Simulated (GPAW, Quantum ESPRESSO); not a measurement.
# Li2O (Fm-3m): the O K absorption edge, part 4 of 6

Do two independent programs agree on the O K edge of Li2O (Fm-3m)? The same cell and functional are run with XSpectra and with GPAW.

Quantum ESPRESSO 7.5 and GPAW 26.7.0; core-hole supercells, plane-wave PAW PBE.

So far. Step 8 (Spectrum with FCH, O atom 1 (Quantum ESPRESSO)): The hole costs E(hole) − E(ground) = 532.34 eV, and the lowest empty level of the hole cell lies at 7.88 eV, which puts the zero at 540.22 eV. One term is added: -8.91 eV, since the hole is spin-paired here and a spin-polarised one costs that much less in the free atom (computed apart). The photon energy is then 531.31 eV. The functional and the charged cell's background leave an error of a few eV in such absolute values.

### Step 12. Ground state of the crystal (GPAW)

Level of this step: plane-wave PAW DFT, PBE, self-consistent field (GPAW).

The second program starts from its own ground state, on the same cell and functional.

The input, scf.py:

```python
import numpy as np
from ase import Atoms
from ase.parallel import parprint, paropen
from gpaw import GPAW, PW, FermiDirac, Mixer, MixerDif, setup_paths
from gpaw.test import gen
setup_paths.insert(0, '.')
gen('O', name='nch1s', xcname='PBE', corehole=(1, 0, 0), write_xml=True)
from gpaw.mpi import world
world.barrier()

atoms = Atoms('OLi2',
    cell=[[0, 2.305, 2.305],
     [2.305, 0, 2.305],
     [2.305, 2.305, 0]],
    scaled_positions=[[0, 0, 0],
     [0.75, 0.75, 0.75],
     [0.25, 0.25, 0.25]],
    pbc=True)
atoms.calc = calc = GPAW(legacy_gpaw=True, mode=PW(500, force_complex_dtype=True), xc='PBE', setups={0: 'nch1s'},
    kpts={'size': (9, 9, 9), 'gamma': True}, occupations=FermiDirac(0.05),
    charge=0, mixer=Mixer(0.1, 5, 50), maxiter=150,
    convergence={'density': 0.0001, 'eigenstates': 1e-6}, txt='scf.txt')
energy = atoms.get_potential_energy() + calc.get_reference_energy()
ef = calc.get_fermi_level()
out = dict(energy=energy, fermi=ef, forces=atoms.get_forces().tolist())
parprint(f'all-electron energy {energy:.4f} eV, Fermi level {ef:.4f} eV')
ev = np.array([[calc.get_eigenvalues(k, s) for k in range(len(calc.get_ibz_k_points()))] for s in range(calc.get_number_of_spins())])
out['homo'], out['lumo'], out['counts'] = ev[ev < ef].max(), ev[ev > ef].min(), sorted(set((ev < ef).sum((0, 2)).tolist()))
out['filled'] = (ev[:, 0] < ef).sum(1).tolist()
import json
with paropen('out.json', 'w') as f:
    json.dump(out, f)
```

Command:

```console
> OMP_NUM_THREADS=1 mpirun -n 4 gpaw python scf.py
```

Numbers of over 12 decimals in the logs are rounded to 6 here.

What it wrote:

```text
Input parameters:
  convergence: {density: 0.0001,
                eigenstates: 1e-06}
  kpts: {gamma: True,
         size: (9, 9, 9)}
  maxiter: 150
  mixer: {backend: pulay,
          beta: 0.1,
          method: separate,
          nmaxold: 5,
          weight: 50}
  mode: {ecut: 500.0,
         force_complex_dtype: True,
         name: pw}
  occupations: {fixmagmom: False,
                name: fermi-dirac,
[...]
--------------------------------
2s(2) :    -0.880545     1.081993
*s    :     0.119455
2p(4) :    -0.331818     0.878848
*p    :     0.668182
*d    :     0.000000
--------------------------------

Diagonalizing with gridspacing h=0.050

state   all-electron     PAW
-------------------------------
2s:      -0.880545    -0.881653
2p:      -0.331818    -0.335594
*d:                    0.049820
*f:                    0.077145
-------------------------------
all-electron energy -2460.4270 eV, Fermi level 2.6205 eV
[key lines of the parts left out:]
Converged after 10 iterations.
Dipole moment: (-0.000000, -0.000000, -0.000000) |e|*Ang
Free energy:    -13.998966
Fermi level: 2.62051
```

The mesh shows a gap of 5.06 eV, so the hole is first treated in a charged cell, without the excited electron.

### Step 13. Spectrum without a core hole, O atom 1 (GPAW)

Without a hole the spectrum is the empty density of states of the right symmetry on the absorber, weighted by matrix elements. It needs only the small cell and serves as the baseline. The data set with a hole of occupation 0 only carries the core orbital.

The input, xas.py:

```python
import numpy as np
from ase import Atoms
from ase.parallel import parprint, paropen
from gpaw import GPAW, PW, FermiDirac, Mixer, MixerDif, setup_paths
from gpaw.test import gen
setup_paths.insert(0, '.')
gen('O', name='nch1s', xcname='PBE', corehole=(1, 0, 0), write_xml=True)
from gpaw.mpi import world
world.barrier()

atoms = Atoms('OLi2',
    cell=[[0, 2.305, 2.305],
     [2.305, 0, 2.305],
     [2.305, 2.305, 0]],
    scaled_positions=[[0, 0, 0],
     [0.75, 0.75, 0.75],
     [0.25, 0.25, 0.25]],
    pbc=True)
atoms.calc = calc = GPAW(legacy_gpaw=True, mode=PW(500, force_complex_dtype=True), xc='PBE', setups={0: 'nch1s'},
    kpts={'size': (9, 9, 9), 'gamma': True}, occupations=FermiDirac(0.02),
    charge=0, mixer=Mixer(0.1, 5, 50), maxiter=150,
    convergence={'density': 0.0001, 'eigenstates': 1e-6}, txt='scf.txt')
energy = atoms.get_potential_energy() + calc.get_reference_energy()
ef = calc.get_fermi_level()
out = dict(energy=energy, fermi=ef, forces=atoms.get_forces().tolist())
parprint(f'all-electron energy {energy:.4f} eV, Fermi level {ef:.4f} eV')
ev = np.array([[calc.get_eigenvalues(k, s) for k in range(len(calc.get_ibz_k_points()))] for s in range(calc.get_number_of_spins())])
out['homo'], out['lumo'], out['counts'] = ev[ev < ef].max(), ev[ev > ef].min(), sorted(set((ev < ef).sum((0, 2)).tolist()))
out['filled'] = (ev[:, 0] < ef).sum(1).tolist()

from ase.units import Ha
from gpaw.xas import dipole_matrix_elements
nb = int(calc.get_number_of_electrons() / 2) + 18
top = nb
nscf = calc.fixed_density(kpts={'size': (8, 8, 8), 'gamma': True},
    convergence={'eigenstates': 1.0}, txt='nscf.txt')
nscf.diagonalize_full_hamiltonian(nbands=nb)
cell = atoms.cell.array
ops = [cell.T @ U.T @ np.linalg.inv(cell.T) for U in nscf.wfs.kd.symmetry.op_scc]
filled = [4]  # bands filled in the ground state, by spin
E = np.arange(-25, 34, 0.1)
fwhm = np.interp(E, [4, 25], [0.9, 3.5])
Y, X, zero, highest = 0, 0, 1e9, 1e9
for spin in range(nscf.get_number_of_spins()):
    wfs = nscf.wfs
    mine = wfs.bd.get_slice()  # this rank's bands
    A = dipole_matrix_elements(wfs.setups[0])
    eps = np.zeros((wfs.kd.nibzkpts, nb))
    d = np.zeros((3, A.shape[1], wfs.kd.nibzkpts, nb), complex)
    for kpt in wfs.kpt_u:
        if kpt.s == spin and 0 in kpt.P_ani:
            eps[kpt.k, mine] = kpt.eps_n * Ha
            d[:, :, kpt.k, mine] = (kpt.weight * wfs.nspins / 2) ** 0.5 * np.inner(A, kpt.P_ani[0])
    world.sum(eps)
    world.sum(d)
    T = np.einsum('amkn,bmkn->abkn', d, d.conj()).real
    T = sum(np.einsum('ai,ijkn,bj->abkn', R, T, R) for R in ops) / len(ops)
    empty = np.ones_like(eps, bool) & (np.arange(nb) >= filled[spin])
    zero, highest = min(zero, eps[empty].min()), min(highest, eps[:, top - 1].min())
    lines = [(eps, T, empty)] if spin == 0 else lines + [(eps, T, empty)]
for eps, T, empty in lines:
    f = np.einsum('aakn->akn', T).reshape(3, -1)
    x = eps.ravel() - zero
    w = np.interp(x, E, fwhm) / 2.35482
    g = np.exp(-0.5 * ((E[:, None] - x) / w) ** 2) / (w * (2 * np.pi) ** 0.5)
    Y = Y + (f * empty.ravel()) @ g.T
    X = X + (f * ~empty.ravel()) @ g.T
out.update(E=E.round(2).tolist(), xas=Y.tolist(), xes=X.tolist(), zero=zero, valid=highest - zero, nk=len(eps), nb=nb)
for i in range(0, len(E), 10):
    parprint(f'{E[i]:7.2f}', *(f'{v:10.3e}' for v in Y[:, i]))
import json
with paropen('out.json', 'w') as f:
    json.dump(out, f)
```

Command:

```console
> OMP_NUM_THREADS=1 mpirun -n 4 gpaw python xas.py
```

What it wrote:

```text
Input parameters:
  convergence: {density: 0.0001,
                eigenstates: 1e-06}
  kpts: {gamma: True,
         size: (9, 9, 9)}
  maxiter: 150
  mixer: {backend: pulay,
          beta: 0.1,
          method: separate,
          nmaxold: 5,
          weight: 50}
  mode: {ecut: 500.0,
         force_complex_dtype: True,
         name: pw}
  occupations: {fixmagmom: False,
                name: fermi-dirac,
[...]
*p    :     0.668182
*d    :     0.000000
--------------------------------

Diagonalizing with gridspacing h=0.050

state   all-electron     PAW
-------------------------------
2s:      -0.880545    -0.881653
2p:      -0.331818    -0.335594
*d:                    0.049820
*f:                    0.077145
-------------------------------
all-electron energy -2460.4270 eV, Fermi level 2.6205 eV
[...]
32.00  4.797e-05  4.797e-05  4.797e-05
  33.00  4.580e-05  4.580e-05  4.580e-05
[key lines of the parts left out:]
Converged after 10 iterations.
Dipole moment: (-0.000000, 0.000000, -0.000000) |e|*Ang
Free energy:    -13.998966
Fermi level: 2.62051
```

The O K spectrum, O atom 1, no core hole (energy from the lowest empty level; intensity scaled to a mean of 1 over the first 20 eV):

```
E (eV)  intensity
 -2.00       0.00
 -1.25       0.00
 -0.50       0.00
  0.25       0.08
  1.00       0.50
  1.75       1.24
  2.50       1.83
  3.25       1.26
  4.00       0.25
  4.75       0.12
  5.50       0.45
  6.25       0.86
  7.00       1.43
  7.75       2.77
  8.50       3.93
  9.25       3.20
 10.00       1.41
 10.75       0.45
 11.50       0.32
 12.25       0.43
 13.00       0.53
 13.75       0.54
 14.50       0.46
 15.25       0.37
 16.00       0.41
 16.75       0.59
 17.50       0.79
 18.25       0.85
 19.00       0.81
 19.75       0.85
 20.50       1.05
 21.25       1.27
 22.00       1.33
 22.75       1.15
 23.50       0.86
 24.25       0.62
 25.00       0.49
 25.75       0.43
 26.50       0.43
 27.25       0.44
 28.00       0.48
 28.75       0.51
 29.50       0.53
 30.25       0.55
 31.00       0.55
 31.75       0.55
```

Main maxima below 24 eV (height): 2.5 eV (1.83), 8.6 eV (3.96), 13.4 eV (0.55) and 21.8 eV (1.34). 

The same matrix elements for filled bands give the O K emission of O atom 1 (ground-state approximation; energy from the lowest empty level, largest value 1):

```
E (eV)  emission
-24.00      0.00
-23.25      0.00
-22.50      0.00
-21.75      0.00
-21.00      0.00
-20.25      0.00
-19.50      0.00
-18.75      0.00
-18.00      0.00
-17.25      0.00
-16.50      0.00
-15.75      0.00
-15.00      0.00
-14.25      0.00
-13.50      0.00
-12.75      0.00
-12.00      0.00
-11.25      0.00
-10.50      0.00
 -9.75      0.00
 -9.00      0.00
 -8.25      0.02
 -7.50      0.26
 -6.75      0.56
 -6.00      0.99
 -5.25      0.63
 -4.50      0.06
 -3.75      0.00
 -3.00      0.00
 -2.25      0.00
 -1.50      0.00
 -0.75      0.00
  0.00      0.00
  0.75      0.00
  1.50      0.00
  2.25      0.00
  3.00      0.00
```

Emission maxima: -5.8 eV (1.00).

### Step 14. Supercell without a hole, the energy reference (GPAW)

Total energies of two programs can't be mixed, so the cell and mesh of GPAW's hole run get a reference energy of their own.

Changes to scf.py since step 12:

```diff
@@ -10,12 +10,27 @@
 
-atoms = Atoms('OLi2',
-    cell=[[0, 2.305, 2.305],
-     [2.305, 0, 2.305],
-     [2.305, 2.305, 0]],
+atoms = Atoms('O6Li12',
+    cell=[[-2.305, -2.305, -4.61],
+     [-2.305, -2.305, 4.61],
+     [-2.305, 4.61, 2.305]],
     scaled_positions=[[0, 0, 0],
-     [0.75, 0.75, 0.75],
-     [0.25, 0.25, 0.25]],
+     [0.66666667, 0, 0.33333333],
+     [0.5, 0.5, 0],
+     [0.33333333, 0, 0.66666667],
+     [0.16666667, 0.5, 0.33333333],
+     [0.83333333, 0.5, 0.66666667],
+     [0.875, 0.625, 0],
+     [0.54166667, 0.625, 0.33333333],
+     [0.375, 0.125, 0],
+     [0.20833333, 0.625, 0.66666667],
+     [0.04166667, 0.125, 0.33333333],
+     [0.70833333, 0.125, 0.66666667],
+     [0.625, 0.875, 0],
+     [0.29166667, 0.875, 0.33333333],
+     [0.125, 0.375, 0],
+     [0.95833333, 0.875, 0.66666667],
+     [0.79166667, 0.375, 0.33333333],
+     [0.45833333, 0.375, 0.66666667]],
     pbc=True)
 atoms.calc = calc = GPAW(legacy_gpaw=True, mode=PW(500, force_complex_dtype=True), xc='PBE', setups={0: 'nch1s'},
-    kpts={'size': (9, 9, 9), 'gamma': True}, occupations=FermiDirac(0.05),
+    kpts={'size': (4, 4, 4), 'gamma': True}, occupations=FermiDirac(0.02),
     charge=0, mixer=Mixer(0.1, 5, 50), maxiter=150,
```

Command:

```console
> OMP_NUM_THREADS=1 mpirun -n 4 gpaw python scf.py
```

What it wrote:

```text
Input parameters:
  convergence: {density: 0.0001,
                eigenstates: 1e-06}
  kpts: {gamma: True,
         size: (4, 4, 4)}
  maxiter: 150
  mixer: {backend: pulay,
          beta: 0.1,
          method: separate,
          nmaxold: 5,
          weight: 50}
  mode: {ecut: 500.0,
         force_complex_dtype: True,
         name: pw}
  occupations: {fixmagmom: False,
                name: fermi-dirac,
[...]
--------------------------------
2s(2) :    -0.880545     1.081993
*s    :     0.119455
2p(4) :    -0.331818     0.878848
*p    :     0.668182
*d    :     0.000000
--------------------------------

Diagonalizing with gridspacing h=0.050

state   all-electron     PAW
-------------------------------
2s:      -0.880545    -0.881653
2p:      -0.331818    -0.335594
*d:                    0.049820
*f:                    0.077145
-------------------------------
all-electron energy -14762.5552 eV, Fermi level 2.6063 eV
[key lines of the parts left out:]
Converged after 12 iterations.
Dipole moment: (0.000000, -0.000000, 0.000000) |e|*Ang
Free energy:    -83.987462
Fermi level: 2.60630
```

Reference energy: -14762.555 eV with the cores included.

(Part 4 of 6 ends here.)

[Banner, clock and machine lines of the logs are left out without a mark of their own.]

[Logs are printed without paths, hosts, clocks, repeated set-up lines and the standing remarks that a program may print on its own settings, such as how far it seeks lower states.]

[Hosts, paths, dates, database ids (printed as entryN), source tags and the programs' standing remarks are cut or masked in the printed files.]

[Lists of maxima count a maximum above −3 eV only where it reaches 4 % of the highest in the window and stands out from its surroundings by 2 % of it (1.5 % where it reaches 55 %); shoulders and weaker maxima are passed over, and of the rest the first, up to two pre-edge ones and the few strongest are named.]
